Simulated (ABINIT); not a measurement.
Two runs on CsPbI2Br (P4/mmm).

Symmetry: P4/mmm, No. 123, tetragonal system. Conventional cell: a = 6.375 Å, b = 6.375 Å, c = 5.962 Å, α = 90.00°, β = 90.00°, γ = 90.00°. Nearest to Cs lie 8 I at 4.36 Å and 4 Br at 4.51 Å. Nearest to Pb lie 2 Br at 2.98 Å and 4 I at 3.19 Å. Nearest to I lie 2 Pb at 3.19 Å and 4 Cs at 4.36 Å. Nearest to Br lie 2 Pb at 2.98 Å and 4 Cs at 4.51 Å. Farther neighbours and most contacts between anions are not listed.

```cif
data_structure
_symmetry_space_group_name_H-M 'P 1'
_symmetry_Int_Tables_number 1
_cell_length_a 6.3753
_cell_length_b 6.3753
_cell_length_c 5.9622
_cell_angle_alpha 90.000
_cell_angle_beta 90.000
_cell_angle_gamma 90.000
_cell_volume 242.33
loop_
_atom_site_label
_atom_site_type_symbol
_atom_site_fract_x
_atom_site_fract_y
_atom_site_fract_z
_atom_site_occupancy
Cs1 Cs 0.50000 0.50000 0.50000 1
Pb2 Pb 0.00000 0.00000 0.00000 1
I3 I 0.00000 0.50000 0.00000 1
I4 I 0.50000 0.00000 0.00000 1
Br5 Br 0.00000 0.00000 0.50000 1
```

The cell and positions are those that the Materials Project relaxed with its own functionals (PBE, PBE+U or r2SCAN), kept fixed. Spin-orbit coupling is left out unless a run names it.

The first (ABINIT, G0W0 on PBE, norm-conserving files, 2×2×2 mesh, 148 bands, screening to 87.1 eV, Godby-Needs plasmon pole) moved the gap on the mesh from 1.48 eV to 2.52 eV.

**Question.** What gap does the second give (ABINIT, QSGW on PBE, norm-conserving files, 2×2×2 mesh, 148 bands, screening to 87.1 eV, Godby-Needs plasmon pole, carried to self-consistency)?

2.87 eV, that is +0.35 eV from the first. Updating levels and orbitals weakens the screening, and without vertex terms the gap overshoots.

The 2×2×2 mesh is coarse for this cell, which bears on the long-range parts of exchange and screening.

Where an edge is built on 6p states of lead, bismuth or thallium, scalar-relativistic gaps usually stand too wide, by a few tenths to over one eV.

Wall times in the study that this comes from, which may hold more runs than are used here (ABINIT, PBE, CsPbI2Br, 5 atoms, cutoff 34 Ha), all on 4 MPI ranks of Intel Xeon Platinum 8375C at 2.90GHz (Ice Lake), shared host:

| run | k-mesh | bands | screening cutoff | frequencies | runs | wall time |
| --- | --- | --- | --- | --- | --- | --- |
| SCF | 4×4×4 | – | – | – | 1 | 5.4 min |
| states at fixed density | 2×2×2 | 162 | – | – | 1 | 5.7 min |
| screening | 2×2×2 | 148 | 3.2 Ha | plasmon pole | 1 | 3.4 min |
| G0W0 self-energy | 2×2×2 | 148 | 3.2 Ha | plasmon pole | 1 | 26 s |
| QSGW self-energy, one cycle | 2×2×2 | 148 | 3.2 Ha | plasmon pole | 6 | 3.4 to 3.6 min each |
| screening, one cycle | 2×2×2 | 148 | 3.2 Ha | plasmon pole | 10 | 73 s to 2.2 min each |

Each time is that of one step. Some steps read the files of earlier runs, which need not all be listed here.

[Paths, hosts, dates, memory and timing lines, banners, echoed tables and standing remarks are left out of the program output.]

[Logs are printed without paths, hosts, clocks, repeated set-up lines and the standing remarks that a program may print on its own settings, such as how far it seeks lower states.]

[Runs of the session that timed out or met a known fault of the program may be left out.]

[Hosts, paths, dates, database ids (printed as entryN), source tags and the programs' standing remarks are cut or masked in the printed files.]

[G0W0 gaps are taken among the corrected bands and points alone; a level outside them can change the order at an edge.]

[Where the unnamed code stands beside ABINIT at settings called matched, ABINIT's density can come from a denser mesh and the files from another edition; pairs whose starting gaps differed by over 0.03 eV were left out, so agreement reads better than it is.]
